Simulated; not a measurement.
# Angle-resolved view of bilayer T-GeI2, part 2 of 2

Wanted: the bands by layer, the work function or ionisation potential, and valence spectra of bilayer T-GeI2. Spin–orbit coupling is left out of the bands unless a step names it.

DFT, PBEsol, plane-wave PAW, default files, scalar-relativistic.

So far, gap on the k-mesh (eV): step 2 (relaxation) 1.95.

## (3) Bands by layer (continued)

The intensity has structure finer than the step of the table below, so its rows give means over 2 eV, whole bins alone (the curve runs from -26.2 to 1.42 eV). Peaks (eV: height): Ge K-beta valence -12.3: 22.9, -3.2: 100.0; Ge K-beta valence, E along x -12.4: 22.2, -3.2: 100; Ge K-beta valence, E along y -12.4: 22.2, -3.2: 100; Ge K-beta valence, E along z -12.2: 24.4, -3.2: 99.4; Ge L3-N1 -7.6: 99.8, -0.5: 29.1.

Shapes are the site's partial DOS without matrix elements, which overweights lines from ligand s bands. Intensity against emission energy less the core level's binding energy, zero at the valence-band maximum; means over each step; values in % of the unpolarised maximum:

| emission energy less the core level's binding energy (eV) | Ge K-beta valence | Ge K-beta valence, E along x | Ge K-beta valence, E along y | Ge K-beta valence, E along z | Ge L3-N1 |
| --- | --- | --- | --- | --- | --- |
| -24 | 0.492 | 0.491 | 0.491 | 0.492 | 0.119 |
| -22 | 0.635 | 0.633 | 0.633 | 0.637 | 0.157 |
| -20 | 0.874 | 0.872 | 0.872 | 0.877 | 0.217 |
| -18 | 1.33 | 1.33 | 1.33 | 1.33 | 0.329 |
| -16 | 2.52 | 2.55 | 2.55 | 2.48 | 0.614 |
| -14 | 8.46 | 8.72 | 8.72 | 7.96 | 3.45 |
| -12 | 18.5 | 17.9 | 17.9 | 19.7 | 6.35 |
| -10 | 7.09 | 6.85 | 6.85 | 7.58 | 5.07 |
| -8 | 7.57 | 7.44 | 7.44 | 7.85 | 58.6 |
| -6 | 21.2 | 20.6 | 20.6 | 22.4 | 17.7 |
| -4 | 79.3 | 78.3 | 78.3 | 81.2 | 3.94 |
| -2 | 71.3 | 72.6 | 72.6 | 68.6 | 8.97 |
| 0 | 20.2 | 21.3 | 21.3 | 17.9 | 17.7 |

Window up to 6.3 eV. Shell moments, by row:

| element | shell | occupied states an atom | centre of occupied part (eV) | rms width of occupied part (eV) | centre up to the window's top (eV) | rms width up to the window's top (eV) |
| --- | --- | --- | --- | --- | --- | --- |
| I | 5s | 1.918 | -11.84 | 1.847 | -11.28 | 3.385 |
| I | 5p | 5.072 | -2.35 | 1.715 | -1.519 | 2.57 |
| Ge | 4s | 1.98 | -6.278 | 3.39 | -6.248 | 3.428 |
| Ge | 4p | 1.937 | -4.298 | 3.273 | 0.6508 | 4.067 |
| Ge | 3d | 10 | -24.27 | 0.3266 | -24.27 | 0.3306 |

The spectra weight each projected shell by its atomic cross section (Dirac–Hartree–Slater) and angular factor, for unpolarised light with the analyser at 90° from the beam. Broadening, on top of any smearing of the DOS itself: a Gaussian of 0.2 eV and a Lorentzian of 0.1 eV plus 0 times the binding energy (full widths), Fermi edge at 300 K. Each atom is damped by exp[−depth/(λ cos θ)], θ = 75° from the normal, λ from the universal curve. Curves are cut 10 eV under the photon energy, above any shell that the free atom's threshold puts out of reach, or at the lower edge of the window: 11.1 eV at 21.2 eV, 26.2 eV at 100 eV, 26.2 eV at 1486.7 eV, 26.2 eV at 2150 eV and 26.2 eV at 8047.8 eV. Dipole terms alone, which is rough above 3 keV; no background, satellites or final-state effects.

How the area divides among the shells (%):

| shell | 21.2 eV | 100 eV | 1486.7 eV | 2150 eV | 8047.8 eV |
| --- | --- | --- | --- | --- | --- |
| I 5s | 0.0 | 5.4 | 12.9 | 17.9 | 38.6 |
| I 5p | 95.1 | 4.9 | 25.7 | 33.8 | 42.8 |
| Ge 4s | 0.0 | 1.5 | 4.9 | 6.6 | 11.3 |
| Ge 4p | 4.9 | 0.4 | 2.2 | 2.4 | 1.5 |
| Ge 3d | 0.0 | 87.8 | 54.3 | 39.3 | 5.8 |

Cross sections used, in Mb an electron:

| shell | 21.2 eV | 100 eV | 1486.7 eV | 2150 eV | 8047.8 eV |
| --- | --- | --- | --- | --- | --- |
| I 5s | - | 0.046 | 9.6e-4 | 4.9e-4 | 3.8e-5 |
| I 5p | 1.9 | 0.024 | 7.5e-4 | 3.7e-4 | 1.8e-5 |
| Ge 4s | 0.0022 | 0.047 | 7.4e-4 | 3.7e-4 | 2.2e-5 |
| Ge 4p | 0.73 | 0.016 | 3.6e-4 | 1.5e-4 | 3.5e-6 |
| Ge 3d | - | 0.77 | 0.0019 | 5.3e-4 | 3.0e-6 |

Regions along c: top from 15.0 to 21.6 Å, middle from 10.2 to 15.0 Å.

States with weight above 0.08 nearest the zero at K of the zone, within the window kept, -7.0 to 5.0 eV (levels that the program groups as degenerate share a row):

| E (eV) | weight, total | weight, top | weight, middle |
| --- | --- | --- | --- |
| -3.71 | 1.00 | 0.27 | 0.47 |
| -3.69 | 2.00 | 0.75 | 0.50 |
| -3.48 | 1.00 | 0.30 | 0.39 |
| -2.12 | 2.00 | 0.66 | 0.69 |
| -1.50 | 2.00 | 0.57 | 0.86 |
| -0.82 | 1.00 | 0.30 | 0.39 |
| -0.33 | 1.00 | 0.30 | 0.41 |
| 3.07 | 2.00 | 0.76 | 0.48 |
| 3.72 | 1.00 | 0.34 | 0.33 |
| 3.79 | 2.00 | 0.76 | 0.47 |

States with weight above 0.08 nearest the zero at Γ of the zone, within the window kept, -7.0 to 5.0 eV (levels that the program groups as degenerate share a row):

| E (eV) | weight, total | weight, top | weight, middle |
| --- | --- | --- | --- |
| -1.67 | 1.00 | 0.38 | 0.23 |
| -1.36 | 2.00 | 0.38 | 1.25 |
| -1.26 | 2.00 | 0.68 | 0.64 |
| -1.08 | 2.00 | 0.78 | 0.43 |
| -0.99 | 2.00 | 0.50 | 1.00 |
| -0.89 | 1.00 | 0.39 | 0.21 |
| -0.10 | 1.00 | 0.30 | 0.41 |
| 1.95 | 1.00 | 0.35 | 0.30 |
| 2.12 | 1.00 | 0.33 | 0.34 |
| 2.52 | 2.00 | 0.80 | 0.40 |

States with weight above 0.08 nearest the zero at M of the zone, within the window kept, -7.0 to 5.0 eV (levels that the program groups as degenerate share a row):

| E (eV) | weight, total | weight, top | weight, middle |
| --- | --- | --- | --- |
| -2.73 | 1.00 | 0.37 | 0.26 |
| -2.71 | 1.00 | 0.29 | 0.43 |
| -2.57 | 1.00 | 0.35 | 0.30 |
| -2.14 | 1.00 | 0.31 | 0.38 |
| -1.65 | 1.00 | 0.34 | 0.32 |
| -1.46 | 1.00 | 0.30 | 0.40 |
| -1.37 | 1.00 | 0.32 | 0.37 |
| -1.20 | 1.00 | 0.26 | 0.49 |
| -0.86 | 1.00 | 0.31 | 0.37 |
| 2.54 | 1.00 | 0.35 | 0.31 |

The largest force component on a free atom is 0.060 eV/Å, a little over the usual target of 0.03 eV/Å.

## (4) Field of 0.05 V/Å

A field of 0.05 V/Å is put across the sheets, as a gate would, with the atoms held; the dipole correction keeps the images out.

Contents of input.yaml:

```yaml
crystal:
  lattice:
    - [4.1300000002, 0.0, 0.0]
    - [-2.0650000001, 3.5766849178, 0.0]
    - [0.0, 0.0, 25.185]
  atoms:
    - { symbol: I, position: [0.3333333333, 0.6666666667, 0.7004005678] }
    - { symbol: Ge, position: [0.0, 0.0, 0.6310210216] }
    - { symbol: I, position: [0.6666666667, 0.3333333333, 0.5616307522] }
    - { symbol: I, position: [0.3333333333, 0.6666666667, 0.4383692478] }
    - { symbol: Ge, position: [0.0, 0.0, 0.3689789784] }
    - { symbol: I, position: [0.6666666667, 0.3333333333, 0.2995994322] }
kpoints:
  mp_grid: { grid: [6, 6, 1] }
  band_path:
    path:
      - [0.3333333333333, 0.3333333333333, 0.0]
      - [0.0, 0.0, 0.0]
      - [0.5, 0.0, 0.0]
      - [0.3333333333333, 0.3333333333333, 0.0]
    npoints: 16
scf:
  occupations: { method: fermi_dirac, width: 0.02 }
  n_extra_bands: 12
hamiltonian:
  xc: pbesol
  pseudopotentials: { kind: paw }
output:
  forces: true
  write_potential: true
  volumetric_format: []
  fatbands: true
efield:
  axis: 3
  dipole_correction: true
  amplitude: 0.05
```

Started as:

```
dft run input.yaml --threads 4 --pin off --max-ram 11264MiB --backend cpu --events-out ev --progress --plain --runs-dir out
```

The job ended after 38 s (4 threads of Arm Neoverse V1, shared host; peak memory 1.1 GiB; 2.5 min of CPU time).

Numbers from this step:

```yaml
free_energy: -38238.0770 eV
symmetry_operations: 6
gap_on_the_k_mesh: 1.941 eV
gap_on_the_path: 1.929 eV
least_direct_gap_on_the_path: 2.041 eV
valence_top_on_path: 0.0124 eV
dipole_of_the_cell_along_the_normal: 0.047 e*A
```

The electronic bands at the labelled points (eV, zero at the valence-band maximum; v1 is the highest filled band, c1 the lowest empty one):

| point | v4 | v3 | v2 | v1 | c1 | c2 | c3 | c4 |
| --- | --- | --- | --- | --- | --- | --- | --- | --- |
| K | -1.51 | -1.50 | -0.82 | -0.33 | 3.06 | 3.06 | 3.72 | 3.79 |
| halfway | -1.51 | -1.13 | -0.25 | -0.16 | 2.72 | 2.85 | 3.19 | 3.36 |
| Γ | -0.98 | -0.98 | -0.89 | -0.10 | 1.94 | 2.12 | 2.51 | 2.51 |
| halfway | -1.20 | -0.99 | -0.60 | -0.22 | 2.45 | 2.86 | 3.06 | 3.27 |
| M | -1.46 | -1.37 | -1.20 | -0.86 | 2.54 | 2.93 | 3.12 | 3.25 |
| halfway | -1.65 | -1.48 | -0.64 | -0.59 | 3.06 | 3.13 | 3.17 | 3.56 |
| K | -1.51 | -1.50 | -0.82 | -0.33 | 3.06 | 3.06 | 3.72 | 3.79 |

Side by side:

| quantity | this run | base run | difference |
| --- | --- | --- | --- |
| gap on the k-mesh (eV) | 1.9410 | 1.9465 | -0.00550 |

The path shows an indirect gap of 1.93 eV (valence top between K and Γ, conduction bottom at Γ). The least direct gap is 2.04 eV.

## (5) Field of 0.1 V/Å

A field of 0.1 V/Å is put across the sheets, as a gate would, with the atoms held; the dipole correction keeps the images out.

Changes to input.yaml since step 4:

```diff
@@ -35,2 +35,2 @@
   dipole_correction: true
-  amplitude: 0.05
+  amplitude: 0.1
```

It took 38 s on 4 threads; peak memory 1.1 GiB.

Numbers from this step:

| Quantity | Value |
| --- | --- |
| free energy | -38238.0805 eV |
| Fermi energy | 1.946 eV |
| gap on the k-mesh | 1.926 eV |
| gap on the path | 1.914 eV |
| least direct gap on the path | 2.031 eV |
| valence top on path | 0.0114 eV |
| dipole of the cell along the normal | 0.093 e*A |

Electronic bands along the path, in eV, zero at the valence-band maximum; v1 is the highest filled band, c1 the lowest empty one:

| point | v4 | v3 | v2 | v1 | c1 | c2 | c3 | c4 |
| --- | --- | --- | --- | --- | --- | --- | --- | --- |
| K | -1.51 | -1.50 | -0.83 | -0.33 | 3.05 | 3.06 | 3.71 | 3.78 |
| halfway | -1.52 | -1.14 | -0.27 | -0.15 | 2.70 | 2.85 | 3.18 | 3.35 |
| Γ | -0.98 | -0.98 | -0.90 | -0.11 | 1.93 | 2.12 | 2.50 | 2.50 |
| halfway | -1.21 | -0.99 | -0.61 | -0.23 | 2.44 | 2.85 | 3.05 | 3.27 |
| M | -1.47 | -1.38 | -1.21 | -0.87 | 2.53 | 2.92 | 3.11 | 3.24 |
| halfway | -1.66 | -1.49 | -0.67 | -0.58 | 3.04 | 3.12 | 3.16 | 3.55 |
| K | -1.51 | -1.50 | -0.83 | -0.33 | 3.05 | 3.06 | 3.71 | 3.78 |

The two runs compared:

| quantity | this run | base run | difference |
| --- | --- | --- | --- |
| gap on the k-mesh (eV) | 1.9256 | 1.9465 | -0.0210 |

On this path the gap is indirect, 1.92 eV, with the valence top between K and Γ and the conduction bottom at Γ. The least direct gap is 2.03 eV.

## (6) Field of 0.2 V/Å

A field of 0.2 V/Å is put across the sheets, as a gate would, with the atoms held; the dipole correction keeps the images out.

Changes to input.yaml since step 5:

```diff
@@ -35,2 +35,2 @@
   dipole_correction: true
-  amplitude: 0.1
+  amplitude: 0.2
```

The job ended after 38 s (4 threads; peak memory 1.1 GiB).

This step gave:

```
free energy                         : -38238.0944 eV
Fermi energy                        : 1.943 eV
gap on the k-mesh                   : 1.873 eV
gap on the path                     : 1.860 eV
least direct gap on the path        : 1.997 eV
valence top on path                 : 0.0129 eV
dipole of the cell along the normal : 0.186 e*A
```

Electronic bands along the path, in eV, zero at the valence-band maximum; v1 is the highest filled band, c1 the lowest empty one:

| point | v4 | v3 | v2 | v1 | c1 | c2 | c3 | c4 |
| --- | --- | --- | --- | --- | --- | --- | --- | --- |
| K | -1.54 | -1.50 | -0.87 | -0.34 | 3.01 | 3.03 | 3.67 | 3.76 |
| halfway | -1.53 | -1.15 | -0.34 | -0.14 | 2.65 | 2.85 | 3.15 | 3.31 |
| Γ | -0.96 | -0.96 | -0.93 | -0.12 | 1.87 | 2.12 | 2.44 | 2.44 |
| halfway | -1.26 | -0.99 | -0.65 | -0.23 | 2.40 | 2.85 | 3.00 | 3.27 |
| M | -1.52 | -1.40 | -1.21 | -0.88 | 2.49 | 2.91 | 3.08 | 3.20 |
| halfway | -1.67 | -1.50 | -0.73 | -0.56 | 3.00 | 3.10 | 3.13 | 3.53 |
| K | -1.54 | -1.50 | -0.87 | -0.34 | 3.01 | 3.03 | 3.67 | 3.76 |

Side by side:

| quantity | this run | base run | difference |
| --- | --- | --- | --- |
| gap on the k-mesh (eV) | 1.8728 | 1.9465 | -0.0737 |

The two runs differ clearly in the gap on the k-mesh: 1.87 eV against 1.95 eV.

## (7) Field of 0.3 V/Å

A field of 0.3 V/Å is put across the sheets, as a gate would, with the atoms held; the dipole correction keeps the images out.

Changes to input.yaml since step 6:

```diff
@@ -35,2 +35,2 @@
   dipole_correction: true
-  amplitude: 0.2
+  amplitude: 0.3
```

Elapsed: 39 s, on 4 threads; peak memory 1.1 GiB; 2.6 min of CPU time.

This step gave:

```yaml
free_energy: -38238.1177 eV
fermi_energy: 1.939 eV
gap_on_the_k_mesh: 1.803 eV
gap_on_the_path: 1.782 eV
least_direct_gap_on_the_path: 1.950 eV
valence_top_on_path: 0.0214 eV
dipole_of_the_cell_along_the_normal: 0.279 e*A
```

Electronic bands along the path, in eV, zero at the valence-band maximum; v1 is the highest filled band, c1 the lowest empty one:

| point | v4 | v3 | v2 | v1 | c1 | c2 | c3 | c4 |
| --- | --- | --- | --- | --- | --- | --- | --- | --- |
| K | -1.56 | -1.51 | -0.92 | -0.36 | 2.95 | 2.99 | 3.62 | 3.73 |
| halfway | -1.55 | -1.17 | -0.41 | -0.13 | 2.58 | 2.84 | 3.11 | 3.26 |
| Γ | -0.96 | -0.95 | -0.95 | -0.15 | 1.80 | 2.13 | 2.37 | 2.37 |
| halfway | -1.33 | -0.98 | -0.71 | -0.24 | 2.34 | 2.83 | 2.93 | 3.26 |
| M | -1.58 | -1.44 | -1.21 | -0.90 | 2.43 | 2.90 | 3.03 | 3.14 |
| halfway | -1.69 | -1.51 | -0.80 | -0.56 | 2.93 | 3.06 | 3.09 | 3.50 |
| K | -1.56 | -1.51 | -0.92 | -0.36 | 2.95 | 2.99 | 3.62 | 3.73 |

The two runs compared:

| quantity | this run | base run | difference |
| --- | --- | --- | --- |
| gap on the k-mesh (eV) | 1.8031 | 1.9465 | -0.143 |

One result that differs is the gap on the k-mesh, 1.80 eV against 1.95 eV.

## (8) Field of 0.4 V/Å

A field of 0.4 V/Å is put across the sheets, as a gate would, with the atoms held; the dipole correction keeps the images out.

Changes to input.yaml since step 7:

```diff
@@ -35,2 +35,2 @@
   dipole_correction: true
-  amplitude: 0.3
+  amplitude: 0.4
```

Wall time 40 s (4 threads); peak memory 1.1 GiB; 2.6 min of CPU time.

This step gave:

```yaml
free_energy: -38238.1503 eV
fermi_energy: 1.935 eV
gap_on_the_k_mesh: 1.725 eV
gap_on_the_path: 1.699 eV
least_direct_gap_on_the_path: 1.896 eV
valence_top_on_path: 0.0266 eV
dipole_of_the_cell_along_the_normal: 0.373 e*A
```

The electronic bands at the labelled points (eV, zero at the valence-band maximum; v1 is the highest filled band, c1 the lowest empty one):

| point | v4 | v3 | v2 | v1 | c1 | c2 | c3 | c4 |
| --- | --- | --- | --- | --- | --- | --- | --- | --- |
| K | -1.58 | -1.52 | -0.98 | -0.37 | 2.89 | 2.94 | 3.55 | 3.71 |
| halfway | -1.57 | -1.18 | -0.49 | -0.12 | 2.50 | 2.81 | 3.06 | 3.20 |
| Γ | -1.00 | -0.94 | -0.94 | -0.17 | 1.73 | 2.13 | 2.29 | 2.29 |
| halfway | -1.38 | -0.98 | -0.77 | -0.25 | 2.27 | 2.83 | 2.85 | 3.19 |
| M | -1.65 | -1.47 | -1.21 | -0.92 | 2.37 | 2.88 | 2.98 | 3.07 |
| halfway | -1.70 | -1.52 | -0.88 | -0.55 | 2.86 | 3.00 | 3.04 | 3.48 |
| K | -1.58 | -1.52 | -0.98 | -0.37 | 2.89 | 2.94 | 3.55 | 3.71 |

Side by side:

| quantity | this run | base run | difference |
| --- | --- | --- | --- |
| gap on the k-mesh (eV) | 1.7252 | 1.9465 | -0.221 |

The two runs differ clearly in the gap on the k-mesh: 1.73 eV against 1.95 eV.

## (9) Results

| Quantity | Value |
| --- | --- |
| ionisation potential | 5.56 eV |
| electron affinity (Kohn–Sham) | 3.61 eV |

The valence top of bilayer T-GeI2 lies 5.56 eV below the vacuum and the lowest empty level 3.61 eV. The gap on the path is indirect, from a point between K and Γ to Γ. At 21.2 eV the valence spectrum has its highest listed peaks within 10.7 eV at 0.6 eV (I 5p), 1.5 eV (I 5p), 1.9 eV (I 5p), 3.2 eV (I 5p) and 4.1 eV (I 5p). At 1486.7 eV the valence spectrum has its highest listed peaks within 13 eV at 1.5 eV (I 5p), 1.9 eV (I 5p), 3.2 eV (I 5p), 7.8 eV (Ge 4s) and 12.2 eV (I 5s), and the deeper Ge 3d line at 24.3 eV is higher still (without the spin–orbit splitting that a measurement shows). The shell named is the one with most of the intensity, cross sections included, not always the one with most states there. In the main run, from 1486.7 eV towards hard X-rays the I 5s share grows by 26 points, as its cross section falls more slowly with photon energy than those of the shells it gains on. With a field of 0.4 V/Å along the normal, the gap moves from 1.95 to 1.73 eV. The in-plane lattice is the parent's, not this functional's own, and band edges are sensitive to such strain. Semilocal functionals put filled localised shells such as Ge 3d too near the top of the filled states. Spin–orbit coupling is left out, which matters for the heavy atoms here. The affinity uses the Kohn–Sham gap, which is too small, so the true affinity is lower and the true ionisation potential usually higher.

[Logs are printed without paths, hosts, clocks, repeated set-up lines and the standing remarks that a program may print on its own settings, such as how far it seeks lower states.]

[Hosts, paths, dates, database ids (printed as entryN), source tags and the programs' standing remarks are cut or masked in the printed files.]

[Maps of the electrostatic potential energy from the program leave out the sawtooth potential of an applied field or a dipole correction, so their vacuum need not be flat; work functions include it.]
